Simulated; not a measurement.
# The hydrogen interstitial H_i (10-fold void) in C (Fd-3m) at charge 0

One charge state (0) of a hydrogen interstitial in C (Fd-3m), run in a cell of 128 host atoms with 1 H put in.

Calculated with an electronic-structure code; plane-wave PAW DFT, PBEsol; relaxation and single points of a defect supercell.

**1. The starting structure**

The cell holds 129 atoms: 128 C and 1 H. Cell: a = 10.052 Å, b = 10.052 Å, c = 10.052 Å, α = 60.0°, β = 60.0°, γ = 60.0°. It derives from C (space group Fd-3m). Nearest the centre at fractional (0.188, 0.688, 0.688): H129 at 0.00 Å, C63 at 1.54 Å, C31 at 1.54 Å, C61 at 1.54 Å, C55 at 1.54 Å, C32 at 1.78 Å, C62 at 1.78 Å, C56 at 1.78 Å.

Screening for the image-charge correction: ε∞ = 5.87, ε0 = 5.87, from a response run on this crystal (DFPT, PBEsol) at that run's own cell.

The cell's shortest repeat is 10.1 Å.

The total moment is held at 1 μB.

**2. Geometry, PBEsol**

Each atom starts 0.05 Å or so off its site in a random direction: a symmetric start keeps its symmetry, and would miss off-centre moves and Jahn–Teller distortions. Forces are taken at one point at (¼, ¼, ¼). The electron count is odd, so at least one spin is unpaired; this run locks the moment at 1 μB.

Contents of q0_M1.relax/input.yaml:

```yaml
crystal:
  lattice:
    - [0.0, 7.107606, 7.107606]
    - [7.107606, 0.0, 7.107606]
    - [7.107606, 7.107606, 0.0]
  atoms:
    - { symbol: C, position: [0.0, 0.0, 0.0] }
    - { symbol: C, position: [0.0625, 0.0625, 0.0625] }
[... 2 atom lines left out ...]
    - { symbol: C, position: [0.0, 0.0, 0.5] }
    - { symbol: C, position: [0.0625, 0.0625, 0.5625] }
    - { symbol: C, position: [0.0, 0.0, 0.75] }
[... 9 atom lines left out ...]
    - { symbol: C, position: [0.0, 0.5, 0.0] }
    - { symbol: C, position: [0.0625, 0.5625, 0.0625] }
[... 3 atom lines left out ...]
    - { symbol: C, position: [0.0625, 0.5625, 0.5625] }
    - { symbol: C, position: [0.0, 0.5, 0.75] }
    - { symbol: C, position: [0.0625, 0.5625, 0.8125] }
    - { symbol: C, position: [0.0, 0.75, 0.0] }
[... 3 atom lines left out ...]
    - { symbol: C, position: [0.0, 0.75, 0.5] }
    - { symbol: C, position: [0.0625, 0.8125, 0.5625] }
    - { symbol: C, position: [0.0, 0.75, 0.75] }
    - { symbol: C, position: [0.0625, 0.8125, 0.8125] }
[... 2 atom lines left out ...]
    - { symbol: C, position: [0.25, 0.0, 0.25] }
[... 1 atom line left out ...]
    - { symbol: C, position: [0.25, 0.0, 0.5] }
    - { symbol: C, position: [0.3125, 0.0625, 0.5625] }
    - { symbol: C, position: [0.25, 0.0, 0.75] }
[... 1 atom line left out ...]
    - { symbol: C, position: [0.25, 0.25, 0.0] }
[... 5 atom lines left out ...]
    - { symbol: C, position: [0.25, 0.25, 0.75] }
    - { symbol: C, position: [0.3125, 0.3125, 0.8125] }
    - { symbol: C, position: [0.25, 0.5, 0.0] }
[... 3 atom lines left out ...]
    - { symbol: C, position: [0.25, 0.5, 0.5] }
    - { symbol: C, position: [0.3125, 0.5625, 0.5625] }
    - { symbol: C, position: [0.25, 0.5, 0.75] }
    - { symbol: C, position: [0.3125, 0.5625, 0.8125] }
    - { symbol: C, position: [0.25, 0.75, 0.0] }
[... 1 atom line left out ...]
    - { symbol: C, position: [0.25, 0.75, 0.25] }
    - { symbol: C, position: [0.3125, 0.8125, 0.3125] }
    - { symbol: C, position: [0.25, 0.75, 0.5] }
    - { symbol: C, position: [0.3125, 0.8125, 0.5625] }
    - { symbol: C, position: [0.25, 0.75, 0.75] }
    - { symbol: C, position: [0.3125, 0.8125, 0.8125] }
[... 14 atom lines left out ...]
    - { symbol: C, position: [0.5, 0.25, 0.75] }
[... 5 atom lines left out ...]
    - { symbol: C, position: [0.5, 0.5, 0.5] }
    - { symbol: C, position: [0.5625, 0.5625, 0.5625] }
    - { symbol: C, position: [0.5, 0.5, 0.75] }
[... 3 atom lines left out ...]
    - { symbol: C, position: [0.5, 0.75, 0.25] }
[... 1 atom line left out ...]
    - { symbol: C, position: [0.5, 0.75, 0.5] }
[... 1 atom line left out ...]
    - { symbol: C, position: [0.5, 0.75, 0.75] }
[... 7 atom lines left out ...]
    - { symbol: C, position: [0.75, 0.0, 0.75] }
[... 10 atom lines left out ...]
    - { symbol: C, position: [0.8125, 0.5625, 0.0625] }
[... 6 atom lines left out ...]
    - { symbol: C, position: [0.75, 0.75, 0.0] }
[... 5 atom lines left out ...]
    - { symbol: C, position: [0.75, 0.75, 0.75] }
    - { symbol: C, position: [0.8125, 0.8125, 0.8125] }
    - { symbol: H, position: [0.1875, 0.6875, 0.6875] }
  host:
    repeats: [4, 4, 4]
    atoms:
      - { symbol: C, position: [0.0, 0.0, 0.0] }
      - { symbol: C, position: [0.25, 0.25, 0.25] }
basis:
  ecutwfc: 420
  xc_grid: 2
hamiltonian:
  xc: pbesol
kpoints:
  mp_grid: { grid: [1, 1, 1], shift: [0.25, 0.25, 0.25] }
magnetization:
  spin_polarized: true
  initial_magnetization: 1
  spin_locking: { lock_magnetization: hard }
scf:
  occupations: { method: fixed }
  max_iter: 80
output:
  forces: true
  charged_corrections:
    epsilon: 5.87
    static_epsilon: 5.87
    defect_position: [0.1875, 0.6875, 0.6875]
relax:
  f_tol: 0.02
  max_steps: 80
  random_displacement: { amplitude: 0.05, seed: 18 }
checkpoint:
  write: "../q0_M1.relax.run"
  compress: false
  write_wavefunctions: true
  write_every: 100000
```

Run with:

```bash
$ dft run input.yaml --threads 8 --pin off --max-ram 22609MiB --backend cpu --events-out ev --progress --plain --runs-dir out
```

Numbers of over 12 decimals in the logs are rounded to 6 here.

The log of the run:

```text
[... repeated set-up lines and file paths are left out, and long positions are rounded to six places ...]
Engine: dft, aarch64-unknown-linux-gnu
Pseudopotentials: kind: paw
Pseudopotential: C, paw, valence charge 4, recommended cutoff 420 eV (normal), C.paw
Pseudopotential: H, paw, valence charge 1, recommended cutoff 420 eV (normal), H.paw
Functional definition: PBEsol
  exchange = pbesol_x
  correlation = pbesol_c
Crystal: 129 atoms, lattice volume = 718.125 Å³
Basis set: ecut = 420 eV, 14163 PW (Γ), exchange–correlation on 144×144×144 points (8 copies of the dense FFT grid, shifted against one another)
Bands: 386, of which v1, the nominal top of the filled ones, is band 257 counted from 1 (256 counted from 0)
Symmetry: 1 space group operations
k-points: 1
Non-local potential: C, projectors of the file, l = 0: 2, l = 1: 2, l = 2: 1
Non-local potential: H, projectors of the file, l = 0: 2, l = 1: 1
PAW form: soft (Blöchl's): semilocal exchange-correlation on the pseudo side does not see the compensation charge
PAW frozen core: C, regenerated for the run's functional, and the local potential with it (the file was generated under x = pbe(κ = 0.804, μ = 0.219515), c = pbe(β = 0.066725))
PAW one-centre angular grid: C, 110 points (default); XC on 64 Gauss nodes
PAW one-centre angular grid: H, 110 points (default); XC on 64 Gauss nodes
Initial density: superposition of atomic densities (chi_scale 0.1, normalization cell)
Starting moments: Σ|m| = 1 μB on 129 of 129 sites
Initial wavefunctions: pseudopotential atomic-orbital guess
Functional: x = pbesol(κ = 0.804, μ = 0.123457), c = pbesol(β = 0.046)
SCF iter   1: F=—  HF=-31605.777101 eV  |F-HF|=—  |Δ(HF+E_count)|=         —  Δρ=7.13e-2 (↑7.12e-2 ↓7.13e-2)  dr2=1.02e2  dr2_m=2.31e-1  M=1.000 μB ∫|m|=1.002 μB  β_m=0.30  ethr=3.10e-3  ⟨swp⟩=4.0  Hψ=2600  notcnv=0  defer=240
preconditioner: auto → Resta (q_TF=auto, 2.580 Å⁻¹)  ε∞=4.3  [insulator: Δε(μ)=1.540 eV  Ē_g=17.252 eV  n_scr=180 (ndim 8)  ℏωp=31.4 eV  f_vac=0.000  ε∞_Penn≈4.3]
spin=Collinear: Resta preconditioning applied to the charge; magnetization (m = ρ↑ − ρ↓) channel mixes plain (no charge-response kernel on spin).
SCF iter   2: F=—  HF=-31590.196783 eV  |F-HF|=—  |Δ(HF+E_count)|=    1.56e1  Δρ=5.18e-2 (↑5.17e-2 ↓5.18e-2)  dr2=5.45e1  dr2_m=1.38e-1  M=1.000 μB ∫|m|=1.009 μB  β_m=0.65  ethr=3.10e-3  ⟨swp⟩=3.0  Hψ=1288  notcnv=0  defer=248
SCF iter   3: F=—  HF=-31571.018591 eV  |F-HF|=—  |Δ(HF+E_count)|=    1.92e1  Δρ=3.79e-3 (↑3.79e-3 ↓3.75e-3)  dr2=1.58e-1  dr2_m=3.27e-4  M=1.000 μB ∫|m|=1.109 μB  β_m=0.82  ethr=3.10e-3  ⟨swp⟩=2.5  Hψ=1063  notcnv=0  defer=243
SCF iter   4: F=—  HF=-31571.203131 eV  |F-HF|=—  |Δ(HF+E_count)|=   1.85e-1  Δρ=1.13e-3 (↑1.11e-3 ↓1.13e-3)  dr2=1.65e-2  dr2_m=6.36e-5  M=1.000 μB ∫|m|=1.070 μB  β_m=0.91  ethr=3.08e-5  ⟨swp⟩=2.5  Hψ=1247  notcnv=0  defer=255
SCF iter   5: F=—  HF=-31571.216608 eV  |F-HF|=—  |Δ(HF+E_count)|=   1.35e-2  Δρ=2.15e-4 (↑2.15e-4 ↓2.13e-4)  dr2=1.26e-3  dr2_m=4.35e-7  M=1.000 μB ∫|m|=1.070 μB  β_m=0.80  ethr=3.22e-6  ⟨swp⟩=2.0  Hψ=1048  notcnv=0  defer=255
SCF iter   6: F=—  HF=-31571.215636 eV  |F-HF|=—  |Δ(HF+E_count)|=   9.72e-4  Δρ=3.87e-5 (↑3.87e-5 ↓3.64e-5)  dr2=1.72e-5  dr2_m=2.38e-7  M=1.000 μB ∫|m|=1.071 μB  β_m=0.89  ethr=2.46e-7  ⟨swp⟩=2.0  Hψ=1030  notcnv=0  defer=243
SCF iter   7: F=-31571.215664 eV  HF=-31571.215664 eV  |F-HF|=8.50e-7  |Δ(HF+E_count)|=   2.83e-5  Δρ=1.09e-5 (↑1.03e-5 ↓1.09e-5)  dr2=2.25e-6  dr2_m=1.48e-8  M=1.000 μB ∫|m|=1.071 μB  ethr=1.95e-9  ⟨swp⟩=3.0  Hψ=1806  notcnv=0
SCF 1 converged in 7 iterations: F = -31571.215664 eV  dr2 = 2.25e-6
  greatest PAW one-centre occupation: 0.655 electrons in one spin orbital (limit 2), on the C atom at site 61 (counted from 0), in its partial waves of l = 0
relax step   1: F+E_penalty+E_count = -31571.21566350 eV  Δ(F+E_penalty+E_count) = +0.000e0 eV  max|allowed force component| = 3.264e0 eV/Å  Δτ_max = 0.0000 Å  (7 SCF iters, dr2 threshold 1.00e-5 eV, accepted)
[... the SCF cycles and remarks between the steps are left out from here to the last step ...]
relax step   2: F+E_penalty+E_count = -31577.52453207 eV  Δ(F+E_penalty+E_count) = -6.309e0 eV  max|allowed force component| = 1.626e0 eV/Å  Δτ_max = 0.0670 Å  (5 SCF iters, dr2 threshold 1.00e-4 eV, accepted)
relax step   3: F+E_penalty+E_count = -31578.96209436 eV  Δ(F+E_penalty+E_count) = -1.438e0 eV  max|allowed force component| = 8.642e-2 eV/Å  Δτ_max = 0.0427 Å  (5 SCF iters, dr2 threshold 1.00e-4 eV, accepted)
relax step   4: F+E_penalty+E_count = -31578.96373005 eV  Δ(F+E_penalty+E_count) = -1.636e-3 eV  max|allowed force component| = 5.942e-2 eV/Å  Δτ_max = 0.0053 Å  (5 SCF iters, dr2 threshold 4.67e-7 eV, accepted)
relax step   5: F+E_penalty+E_count = -31578.96411150 eV  Δ(F+E_penalty+E_count) = -3.814e-4 eV  max|allowed force component| = 5.143e-2 eV/Å  Δτ_max = 0.0098 Å  (5 SCF iters, accepted)
relax step   6: F+E_penalty+E_count = -31578.96435459 eV  Δ(F+E_penalty+E_count) = -2.431e-4 eV  max|allowed force component| = 8.972e-3 eV/Å  Δτ_max = 0.0052 Å  (4 SCF iters, dr2 threshold 1.25e-6 eV, accepted)
iter 1 solved again at ethr=3.19e-12 eV; its pass at ethr=3.10e-3 eV (dr2=1.64e-8 eV) is discarded
SCF iter   1: F=—  HF=-31578.964355 eV  |F-HF|=—  |Δ(HF+E_count)|=         —  Δρ=1.40e-6 (↑1.40e-6 ↓9.76e-7)  dr2=1.64e-8  dr2_m=2.15e-9  M=1.000 μB ∫|m|=1.076 μB  β_m=0.30  ethr=3.19e-12  ⟨swp⟩=1.0  Hψ=1728  notcnv=0  defer=244
iter 2 did not close the SCF: its close was put off for a magnetic moment that had not settled (scf_convergence_deferred on its scf_iter line)
SCF iter   2: F=-31578.964355 eV  HF=-31578.964355 eV  |F-HF|=7.28e-12  |Δ(HF+E_count)|=  6.66e-10  Δρ=1.03e-6 (↑1.03e-6 ↓7.31e-7)  dr2=8.92e-9  dr2_m=1.20e-9  M=1.000 μB ∫|m|=1.076 μB  β_m=0.65  ethr=3.19e-12  ⟨swp⟩=2.0  Hψ=1266  notcnv=0
SCF iter   3: F=-31578.964355 eV  HF=-31578.964355 eV  |F-HF|=0.00e0  |Δ(HF+E_count)|=   1.24e-9  Δρ=7.61e-8 (↑6.58e-8 ↓7.61e-8)  dr2=6.24e-11  dr2_m=1.37e-11  M=1.000 μB ∫|m|=1.076 μB  ethr=1.74e-12  ⟨swp⟩=1.0  Hψ=1820  notcnv=0
SCF 7 converged in 3 iterations: F = -31578.964355 eV  dr2 = 6.24e-11
relax step   7: F+E_penalty+E_count = -31578.96435459 eV  Δ(F+E_penalty+E_count) = -2.401e-9 eV  max|allowed force component| = 8.994e-3 eV/Å  Δτ_max = 0.0000 Å  (3 SCF iters, accepted)
NSCF: frozen V_eff on 1 k-points
the band table was solved once a step of the walk had ended and its energy, with any forces and stress, was formed, with the checks that follow a solve (3693 applications of the Hamiltonian). They found nothing against the state; [...]
SCF converged after 3 iterations
Magnetization: 1.0000 μB (257.0000 up, 256.0000 down)
Absolute magnetization: 1.0770 μB (∫|ρ↑−ρ↓|, with the PAW one-centre terms)
Spin contamination: 0.0015 ħ² per cell (⟨S²⟩ above its minimum at these occupations)
Per-site moments (μB) at R_I (Å): [(0.000192981, 0.634476), (0.000133478, 0.634113), (0.000279032, 0.634123), [... 126 left out ...]
Free energy (F): -31578.964355 eV
Harris-Foulkes:  -31578.964355 eV  (|F-HF|=0.00e0)
Internal energy: -31578.964355 eV  (E = F + TS)
E sigma→0 (E₀):  -31578.964355 eV
Fermi energy:    15.469600 (↑ 15.469600, ↓ 13.315888) eV
--- Per-component energies (eV) ---
  E_band       = 2289.530563
  E_kinetic    = 11863.502284
  E_local      = -7735.772070  (includes V_loc(G=0)·N_el)
  E_nonlocal   = 3424.727802
  E_hartree    = 1676.887062
  E_xc         = -6214.360966
  E_vxc        = -7739.601303  (∫ρ·V_xc dr)
  E_paw        = -12209.762974  (= ΣΔE_a)
  E_vpaw       = -877.100244  (= ΣTr[D̂ρ^β])
  E_aug_tail   = -0.000048  (compensation charges beyond the density's cutoff)
  E_ewald      = -22386.886309
  E_core_change = 2.700865  (= ΣΔE_core)
  E_smearing   = -0.000000  (= −TS)
  E_closure    = -0.000000  (closes the sum)
  Σ components = -31578.964355   (vs F -31578.964355, Δ=0.00e0)
--- Forces (eV/Å), atoms counted from 1 ---
  atom   1  C      0.00123003     0.00063228     0.00215062
  atom   2  C     -0.00051679    -0.00033700    -0.00161270
  [... 21 atoms left out ...]
  atom  24  C      0.00336965     0.00198589    -0.00598681
  [... 5 atoms left out ...]
  atom  30  C      0.00238336    -0.00475050     0.00503105
  atom  31  C      0.00376676     0.00460806     0.00398447
  atom  32  C     -0.00438244    -0.00062716     0.00167070
  [... 22 atoms left out ...]
  atom  55  C      0.00269251     0.00226742     0.00512475
  atom  56  C      0.00069445    -0.00357086     0.00312203
  [... 4 atoms left out ...]
  atom  61  C      0.00358570     0.00436027     0.00295451
  atom  62  C      0.00113124     0.00164767    -0.00453639
  atom  63  C      0.00504556     0.00460030     0.00464023
  [... 65 atoms left out ...]
  atom 129  H     -0.00145376    -0.00078833     0.00114524
  max |Σ_I F_I| component: 6.36e-6 eV/Å
--- Band table (eV) ---
  k-point 0 ↑: bands = ["-8.0909", "-7.2276", "-6.7372", "-6.6074", [... 378 left out ...] "24.5102", "24.5202", "24.5203", "24.5377"]
  k-point 0 ↓: bands = ["-8.0677", "-7.1998", "-6.6737", "-6.6000", [... 378 left out ...] "24.5206", "24.5303", "24.5304", "24.5417"]
--- Relaxed structure (7 steps of the walk, 7 accepted, 0 SCFs on fresh bases) ---
  F+E_penalty+E_count = -31578.96435459 eV   max|allowed force component| = 8.994e-3 eV/Å
  atoms:
    - { symbol: C, position: [0.000368, -0.000276, -0.000762] }
    - { symbol: C, position: [0.062934, 0.062243, 0.061749] }
    [... 21 atoms left out ...]
    - { symbol: C, position: [0.061102, 0.560359, 0.813678] }
    [... 5 atoms left out ...]
    - { symbol: C, position: [0.061097, 0.814162, 0.559875] }
    - { symbol: C, position: [-0.000419, 0.749952, 0.749463] }
    - { symbol: C, position: [0.060981, 0.814145, 0.813667] }
    [... 22 atoms left out ...]
    - { symbol: C, position: [0.250691, 0.498837, 0.749469] }
    - { symbol: C, position: [0.314890, 0.560232, 0.813666] }
    [... 4 atoms left out ...]
    - { symbol: C, position: [0.250693, 0.749957, 0.498345] }
    - { symbol: C, position: [0.314891, 0.814153, 0.559745] }
    - { symbol: C, position: [0.250674, 0.749927, 0.749440] }
    [... 65 atoms left out ...]
    - { symbol: H, position: [0.187661, 0.686938, 0.686487] }
```

Wall time 2.7 min (8 threads of Arm Neoverse V2, shared host); peak memory 3.4 GiB; 15 min of CPU time.

Step by step:

| step | energy less that of the first step (eV) | largest force component (eV/Å) |
| --- | --- | --- |
| 1 | 0.0000 | 3.2642 |
| 2 | -6.3089 | 1.6260 |
| 3 | -7.7464 | 0.0864 |
| 4 | -7.7481 | 0.0594 |
| 5 | -7.7484 | 0.0514 |
| 6 | -7.7487 | 0.0090 |
| 7 | -7.7487 | 0.0090 |

The atoms that moved most (Å, from the sites as typed, ahead of the random displacement, the mean shift of all atoms taken out):

| atom | dx | dy | dz | length |
| --- | --- | --- | --- | --- |
| C56 | 0.000 | 0.028 | 0.000 | 0.028 |
| C62 | 0.000 | 0.000 | 0.028 | 0.028 |
| C32 | 0.028 | 0.000 | 0.000 | 0.028 |
| C24 | 0.001 | 0.001 | -0.026 | 0.026 |
| C30 | 0.001 | -0.026 | 0.001 | 0.026 |
| C54 | -0.026 | 0.001 | 0.001 | 0.026 |
| C60 | -0.009 | -0.009 | 0.012 | 0.017 |
| C128 | 0.012 | -0.009 | -0.009 | 0.017 |

The largest force component ends at 0.0090 eV/Å, within the tolerance of 0.02 eV/Å. The energy fell by 7.75 eV, counted from the randomly displaced start.

Neighbours of H129 at the end:

| atom | distance (Å) |
| --- | --- |
| C31 | 1.544 |
| C55 | 1.544 |
| C61 | 1.544 |
| C63 | 1.551 |
| C24 | 1.799 |
| C30 | 1.799 |
| C54 | 1.800 |
| C32 | 1.808 |
| C56 | 1.808 |
| C62 | 1.809 |

(Part 1 of 2 ends here.)

[Logs are printed without paths, hosts, clocks, repeated set-up lines and the standing remarks that a program may print on its own settings, such as how far it seeks lower states.]

[Hosts, paths, dates, database ids (printed as entryN), source tags and the programs' standing remarks are cut or masked in the printed files.]

[A defect's name tells the site on which it was built; relaxed atoms can leave that site.]

[For some hosts the program warned that the k-mesh of the response run may be too coarse for force constants and the static dielectric constant; such warnings are not shown here.]
